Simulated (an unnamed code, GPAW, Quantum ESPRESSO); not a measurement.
# Bands by layer and vacuum level of monolayer T-PbI2, part 3 of 8

Wanted: the bands by layer, the work function or ionisation potential, and valence spectra of monolayer T-PbI2. Spin–orbit coupling is left out of the bands unless a step names it.

unnamed code, Quantum ESPRESSO 7.5 and GPAW 26.7.0; DFT, LDA, plane-wave PAW, default files, scalar-relativistic (the session's first sound run).

So far, gap on the k-mesh (eV): step 2 (the crystal that the slab is cut from) 2.18; step 3 (relaxing the atoms) 2.21.

## (4) Bands by layer (continued)

The DOS has structure finer than the step of the table below, so its rows give means over 1 eV, whole bins alone (the curve runs from -17.7 to 7.34 eV). Peaks (eV: height): total -15.8: 41.2, -11.3: 8.78, -1.8: 6.87, -0.7: 10.7; I 5p -2.3: 3.63, -1.8: 5.25, -0.7: 10.5, -0.1: 4.42; I 5s -11.3: 8.19; Pb 6s -7.3: 2.88, -6.7: 1.08, -0.1: 0.744; Pb 6p -1.8: 1.49, 3.7: 3.53, 4.1: 4.29, 4.5: 2.47.

DOS against E, zero at the valence-band maximum; means over each step; values in states/eV/cell:

| E (eV) | total | I 5p | I 5s | Pb 6s | Pb 6p | Pb 5d |
| --- | --- | --- | --- | --- | --- | --- |
| -17 | 0 | 0 | 0 | 0 | 0 | 0 |
| -16 | 9.80 | 0.0166 | 0.0235 | 1.0e-4 | 0.00128 | 9.76 |
| -15 | 0.196 | 2.0e-4 | 1.3e-4 | 0 | 1.8e-5 | 0.196 |
| -14 | 0 | 0 | 0 | 0 | 0 | 0 |
| -13 | 0 | 0 | 0 | 0 | 0 | 0 |
| -12 | 1.10 | 0.0114 | 0.933 | 0.0917 | 0.0647 | 0.00127 |
| -11 | 2.90 | 0.00433 | 2.68 | 0.0268 | 0.160 | 0.0234 |
| -10 | 0 | 0 | 0 | 0 | 0 | 0 |
| -9 | 0 | 0 | 0 | 0 | 0 | 0 |
| -8 | 0.0540 | 0.00833 | 8.7e-4 | 0.0446 | 0 | 0 |
| -7 | 1.90 | 0.279 | 0.131 | 1.49 | 2.7e-5 | 3.4e-4 |
| -6 | 0.0459 | 0.00640 | 0.00723 | 0.0322 | 0 | 0 |
| -5 | 0 | 0 | 0 | 0 | 0 | 0 |
| -4 | 0 | 0 | 0 | 0 | 0 | 0 |
| -3 | 1.28 | 0.858 | 0.0194 | 4.7e-4 | 0.396 | 6.9e-4 |
| -2 | 3.51 | 2.61 | 0.0342 | 0.00960 | 0.822 | 0.00227 |
| -1 | 5.16 | 4.89 | 0.00923 | 0.0296 | 0.197 | 0.0125 |
| 0 | 2.05 | 1.75 | 1.0e-3 | 0.270 | 0.00859 | 0.00134 |
| 1 | 0 | 0 | 0 | 0 | 0 | 0 |
| 2 | 0.0566 | 0.00133 | 0.00516 | 0 | 0.0479 | 0 |
| 3 | 1.39 | 0.232 | 0.0613 | 1.6e-4 | 1.03 | 9.7e-5 |
| 4 | 3.70 | 0.929 | 0.0713 | 2.5e-4 | 2.44 | 2.0e-4 |
| 5 | 0.859 | 0.265 | 0.0102 | 0 | 0.476 | 0 |
| 6 | 2.29 | 0.0143 | 5.1e-4 | 5.4e-4 | 0.0143 | 4.3e-5 |

Sums over each group's atoms; a table of it gives point samples, which can step over narrow peaks. DOS of the group against E, zero at the valence-band maximum; values in states/eV:

| E (eV) | layer 1: I 5p | layer 3: I 5p | layer 2: Pb 6s | layer 1: I 5s | layer 3: I 5s | layer 2: Pb 6p | layer 2: Pb 5d |
| --- | --- | --- | --- | --- | --- | --- | --- |
| -17 | 0 | 0 | 0 | 0 | 0 | 0 | 0 |
| -16 | 0.00242 | 0.00242 | 3.7e-5 | 0.00502 | 0.00502 | 3.8e-4 | 2.05 |
| -15 | 0 | 0 | 0 | 0 | 0 | 0 | 0 |
| -14 | 0 | 0 | 0 | 0 | 0 | 0 | 0 |
| -13 | 0 | 0 | 0 | 0 | 0 | 0 | 0 |
| -12 | 0.00554 | 0.00554 | 0.108 | 0.339 | 0.339 | 0.0223 | 3.6e-4 |
| -11 | 5.2e-4 | 5.2e-4 | 0.00861 | 0.611 | 0.611 | 0.0425 | 0.0156 |
| -10 | 0 | 0 | 0 | 0 | 0 | 0 | 0 |
| -9 | 0 | 0 | 0 | 0 | 0 | 0 | 0 |
| -8 | 0 | 0 | 3.6e-6 | 0 | 0 | 0 | 0 |
| -7 | 0.158 | 0.158 | 1.70 | 0.0951 | 0.0951 | 3.8e-5 | 3.3e-4 |
| -6 | 0 | 0 | 0 | 0 | 0 | 0 | 0 |
| -5 | 0 | 0 | 0 | 0 | 0 | 0 | 0 |
| -4 | 0 | 0 | 0 | 0 | 0 | 0 | 0 |
| -3 | 0.220 | 0.220 | 3.1e-5 | 0.00512 | 0.00512 | 0.228 | 8.0e-5 |
| -2 | 0.799 | 0.799 | 0.0103 | 0.0114 | 0.0114 | 0.514 | 0.00116 |
| -1 | 1.95 | 1.95 | 0.0122 | 0.00260 | 0.00260 | 0.118 | 0.0110 |
| 0 | 1.64 | 1.64 | 0.552 | 5.7e-4 | 5.7e-4 | 0.00733 | 0.00128 |
| 1 | 0 | 0 | 0 | 0 | 0 | 0 | 0 |
| 2 | 3.2e-4 | 3.2e-4 | 0 | 0.00135 | 0.00135 | 0.0249 | 0 |
| 3 | 0.0673 | 0.0673 | 1.8e-4 | 0.0227 | 0.0227 | 0.579 | 0 |
| 4 | 0.337 | 0.337 | 2.2e-4 | 0.0186 | 0.0186 | 1.73 | 1.2e-4 |
| 5 | 5.0e-4 | 5.0e-4 | 0 | 1.8e-5 | 1.8e-5 | 0.00162 | 0 |
| 6 | 0.0111 | 0.0111 | 0.00133 | 3.6e-4 | 3.6e-4 | 0.0169 | 5.1e-5 |
| 7 | 0.00685 | 0.00685 | 0.00116 | 3.4e-4 | 3.4e-4 | 0.0425 | 4.0e-5 |

Simulated valence spectra by photon energy, shown to 13 eV, since a deeper line would dwarf them at some energies; the 100 % can be that line's tail at the edge; this run's widths, added to any smearing of the DOS itself: Gaussian 0.1 eV, Lorentzian 0.2 eV plus 0.05 an eV of depth. Intensity against binding energy, zero at the valence-band maximum; values in % of the maximum within 13 eV:

| binding energy (eV) | 21.2 eV | 60 eV | 1486.7 eV | 8047.8 eV |
| --- | --- | --- | --- | --- |
| -1.0 | 1.83 | 4.42 | 2.28 | 2.41 |
| -0.5 | 4.43 | 6.93 | 5.01 | 5.40 |
| 0.0 | 38.0 | 36.5 | 40.6 | 45.3 |
| 0.5 | 63.3 | 61.9 | 64.3 | 65.9 |
| 1.0 | 63.0 | 62.6 | 62.9 | 63.7 |
| 1.5 | 37.2 | 39.0 | 36.6 | 39.5 |
| 2.0 | 39.2 | 41.9 | 38.3 | 42.6 |
| 2.5 | 30.0 | 34.2 | 29.5 | 33.6 |
| 3.0 | 13.6 | 18.3 | 13.8 | 15.9 |
| 3.5 | 3.05 | 8.17 | 3.84 | 4.34 |
| 4.0 | 1.49 | 7.10 | 2.46 | 2.81 |
| 4.5 | 0.970 | 7.13 | 2.12 | 2.49 |
| 5.0 | 0.753 | 7.55 | 2.12 | 2.65 |
| 5.5 | 0.714 | 8.27 | 2.46 | 3.36 |
| 6.0 | 0.968 | 9.56 | 3.61 | 5.69 |
| 6.5 | 2.53 | 13.2 | 8.90 | 16.5 |
| 7.0 | 5.20 | 17.9 | 16.6 | 32.5 |
| 7.5 | 3.92 | 16.9 | 12.6 | 24.2 |
| 8.0 | 1.07 | 14.7 | 5.15 | 8.19 |
| 8.5 | 0.489 | 16.0 | 4.12 | 5.64 |
| 9.0 | 0.305 | 18.5 | 4.42 | 5.74 |
| 9.5 | 0.219 | 22.1 | 5.52 | 7.26 |
| 10.0 | 0.170 | 27.9 | 8.03 | 11.2 |
| 10.5 | - | 39.3 | 15.0 | 22.9 |
| 11.0 | - | 70.9 | 39.7 | 65.2 |
| 11.5 | - | 85.6 | 48.9 | 80.7 |
| 12.0 | - | 72.7 | 27.2 | 41.3 |
| 12.5 | - | 77.8 | 16.9 | 20.7 |

Maxima picked by a test of local sharpness, so broad peaks and shoulders can be missing; peaks within 0.45 eV of a curve's cut are left out. Valence peaks, by row:

| photon energy (eV) | binding energy (eV) | height (% of the maximum within 13 eV) | main shell | its share (%) |
| --- | --- | --- | --- | --- |
| 21.2 | 7.18 | 5.779 | I 5p | 59.53 |
| 21.2 | 2.18 | 38.67 | I 5p | 85.34 |
| 21.2 | 1.78 | 50.31 | I 5p | 87.93 |
| 21.2 | 0.7301 | 100 | I 5p | 99.15 |
| 21.2 | 0.1301 | 47.36 | I 5p | 97.58 |
| 60 | 15.73 | 2971 | Pb 5d | 99.97 |
| 60 | 11.33 | 88.93 | Pb 5d | 52.61 |
| 60 | 7.23 | 18.85 | Pb 5d | 56.2 |
| 60 | 2.23 | 42.01 | I 5p | 65.42 |
| 60 | 1.78 | 51.95 | I 5p | 71.31 |
| 60 | 0.7301 | 96.57 | I 5p | 85.98 |
| 60 | 0.1301 | 44.91 | I 5p | 86.17 |
| 1487 | 15.73 | 396 | Pb 5d | 99.76 |
| 1487 | 11.33 | 53.64 | I 5s | 85.48 |
| 1487 | 7.18 | 17.98 | Pb 6s | 61.75 |
| 1487 | 2.18 | 37.74 | I 5p | 85.59 |
| 1487 | 1.73 | 49.12 | I 5p | 88.42 |
| 1487 | 0.7301 | 100 | I 5p | 97.06 |
| 1487 | 0.1301 | 50.37 | I 5p | 89.81 |
| 8048 | 15.73 | 312.4 | Pb 5d | 99.5 |
| 8048 | 11.33 | 89.26 | I 5s | 90.81 |
| 8048 | 7.18 | 35.38 | Pb 6s | 76.91 |
| 8048 | 2.18 | 42.39 | I 5p | 75.19 |
| 8048 | 1.78 | 54 | I 5p | 79.12 |
| 8048 | 0.7301 | 100 | I 5p | 95.76 |
| 8048 | 0.1301 | 56.11 | I 5p | 79.54 |

From the valence-band maximum. Table of planar mean, electrostatic potential by z:

| z (Å) | planar mean, electrostatic potential (eV) |
| --- | --- |
| 0.0 | 6.56 |
| 0.5 | 6.56 |
| 1.0 | 6.56 |
| 1.5 | 6.56 |
| 2.0 | 6.56 |
| 2.5 | 6.56 |
| 3.0 | 6.56 |
| 3.5 | 6.56 |
| 4.0 | 6.56 |
| 4.5 | 6.56 |
| 5.0 | 6.55 |
| 5.5 | 6.48 |
| 6.0 | 6.20 |
| 6.5 | 4.90 |
| 7.0 | 1.63 |
| 7.5 | 1.12 |
| 8.0 | -0.0389 |
| 8.5 | -1.12 |
| 9.0 | -3.45 |
| 9.5 | -3.86 |
| 10.0 | -2.21 |
| 10.5 | -0.518 |
| 11.0 | 0.859 |
| 11.5 | 1.10 |
| 12.0 | 3.48 |
| 12.5 | 5.85 |
| 13.0 | 6.41 |
| 13.5 | 6.53 |
| 14.0 | 6.56 |
| 14.5 | 6.56 |
| 15.0 | 6.56 |
| 15.5 | 6.56 |
| 16.0 | 6.56 |
| 16.5 | 6.56 |
| 17.0 | 6.56 |
| 17.5 | 6.56 |
| 18.0 | 6.56 |
| 18.5 | 6.56 |

Sums over each group's atoms; left-over states aren't shared out by site. Site centres, by row:

| group | element | shell | occupied states | centre of occupied part (eV) | centre up to the window's top (eV) |
| --- | --- | --- | --- | --- | --- |
| layer 1 | I | 5s | 1.92 | -11.08 | -10.53 |
| layer 1 | I | 5p | 5.217 | -1.385 | -0.7173 |
| layer 2 | Pb | 6s | 1.991 | -6.309 | -6.295 |
| layer 2 | Pb | 6p | 1.649 | -3.366 | 1.787 |
| layer 2 | Pb | 5d | 9.999 | -15.7 | -15.7 |
| layer 3 | I | 5s | 1.92 | -11.08 | -10.53 |
| layer 3 | I | 5p | 5.217 | -1.385 | -0.7173 |

The spectra weight each projected shell by its atomic cross section (Dirac–Hartree–Slater) and angular factor, for unpolarised light with the analyser at 90° from the beam. Broadening, on top of any smearing of the DOS itself: a Gaussian of 0.1 eV and a Lorentzian of 0.2 eV plus 0.05 times the binding energy (full widths), Fermi edge at 20 K. Each atom is damped by exp[−depth/(λ cos θ)], θ = 45° from the normal, λ from the universal curve. Curves are cut 10 eV under the photon energy, above any shell that the free atom's threshold puts out of reach, or at the lower edge of the window: 10.2 eV at 21.2 eV, 17.7 eV at 60 eV, 17.7 eV at 1486.7 eV and 17.7 eV at 8047.8 eV. Dipole terms alone, which is rough above 3 keV; no background, satellites or final-state effects.

How the area divides among the shells (%):

| shell | 21.2 eV | 60 eV | 1486.7 eV | 8047.8 eV |
| --- | --- | --- | --- | --- |
| I 5s | 0.0 | 1.3 | 8.3 | 15.4 |
| I 5p | 91.5 | 2.6 | 17.0 | 17.6 |
| Pb 6s | 2.2 | 0.1 | 2.1 | 5.4 |
| Pb 6p | 6.3 | 0.4 | 1.0 | 2.2 |
| Pb 5d | 0.0 | 95.7 | 71.7 | 59.4 |

Cross sections used, in Mb an electron:

| shell | 21.2 eV | 60 eV | 1486.7 eV | 8047.8 eV |
| --- | --- | --- | --- | --- |
| I 5s | - | 0.063 | 9.6e-4 | 3.8e-5 |
| I 5p | 1.9 | 0.062 | 7.5e-4 | 1.8e-5 |
| Pb 6s | 0.31 | 0.020 | 4.9e-4 | 2.6e-5 |
| Pb 6p | 0.99 | 0.053 | 2.8e-4 | 1.3e-5 |
| Pb 5d | - | 2.6 | 0.0037 | 6.5e-5 |

Regions along c: top from 10.7 to 15.1 Å, middle from 8.8 to 10.0 Å.

States with weight above 0.08 nearest the zero at K of the zone, within the window kept, -6.9 to 5.9 eV (levels that the program groups as degenerate share a row):

| E (eV) | weight, total | weight, top | weight, middle |
| --- | --- | --- | --- |
| -2.57 | 2.00 | 0.51 | 0.45 |
| -2.21 | 1.00 | 0.33 | 0.04 |
| -0.80 | 2.00 | 0.66 | 0.20 |
| 0.00 | 1.00 | 0.36 | 0.10 |
| 4.24 | 2.00 | 0.38 | 0.78 |
| 4.61 | 1.00 | 0.26 | 0.09 |

States with weight above 0.08 nearest the zero at Γ of the zone, within the window kept, -6.9 to 5.9 eV (levels that the program groups as degenerate share a row):

| E (eV) | weight, total | weight, top | weight, middle |
| --- | --- | --- | --- |
| -6.50 | 1.00 | 0.14 | 0.43 |
| -0.96 | 2.00 | 0.64 | 0.20 |
| -0.85 | 1.00 | 0.29 | 0.11 |
| -0.68 | 2.00 | 0.71 | 0.12 |
| -0.48 | 1.00 | 0.24 | 0.20 |
| 2.21 | 1.00 | 0.22 | 0.13 |
| 3.35 | 2.00 | 0.28 | 0.87 |
| 5.74 | 1.00 | 0.37 | 0.07 |

States with weight above 0.08 nearest the zero at M of the zone, within the window kept, -6.9 to 5.9 eV (levels that the program groups as degenerate share a row):

| E (eV) | weight, total | weight, top | weight, middle |
| --- | --- | --- | --- |
| -2.94 | 1.00 | 0.27 | 0.17 |
| -1.92 | 1.00 | 0.27 | 0.17 |
| -1.68 | 1.00 | 0.29 | 0.17 |
| -0.73 | 1.00 | 0.30 | 0.13 |
| -0.69 | 1.00 | 0.38 | 0.03 |
| -0.54 | 1.00 | 0.33 | 0.13 |
| 3.23 | 1.00 | 0.22 | 0.17 |
| 4.29 | 1.00 | 0.19 | 0.45 |
| 4.67 | 1.00 | 0.24 | 0.25 |
| 5.75 | 1.00 | 0.29 | 0.20 |

The largest force component on a free atom is 0.069 eV/Å. The relaxation held a dispersion term that this run leaves out, so the two needn't agree; the term doesn't enter the levels.

Cost of the run (unnamed code, SCF, states at listed k-points, fields at the nuclei and DOS, LDA, PbI2, 3 atoms, k-mesh 6×6×1, cutoff 420 eV): 4.2 s of wall time on 8 threads of AMD EPYC 7B13 (Zen 3), shared host.

(Continued in part 4 of 8.)

[Hosts, paths, dates, database ids (printed as entryN), source tags and the programs' standing remarks are cut or masked in the printed files.]

[Maps of the electrostatic potential energy from the unnamed code leave out the sawtooth potential of an applied field or a dipole correction, so their vacuum need not be flat; work functions include it.]
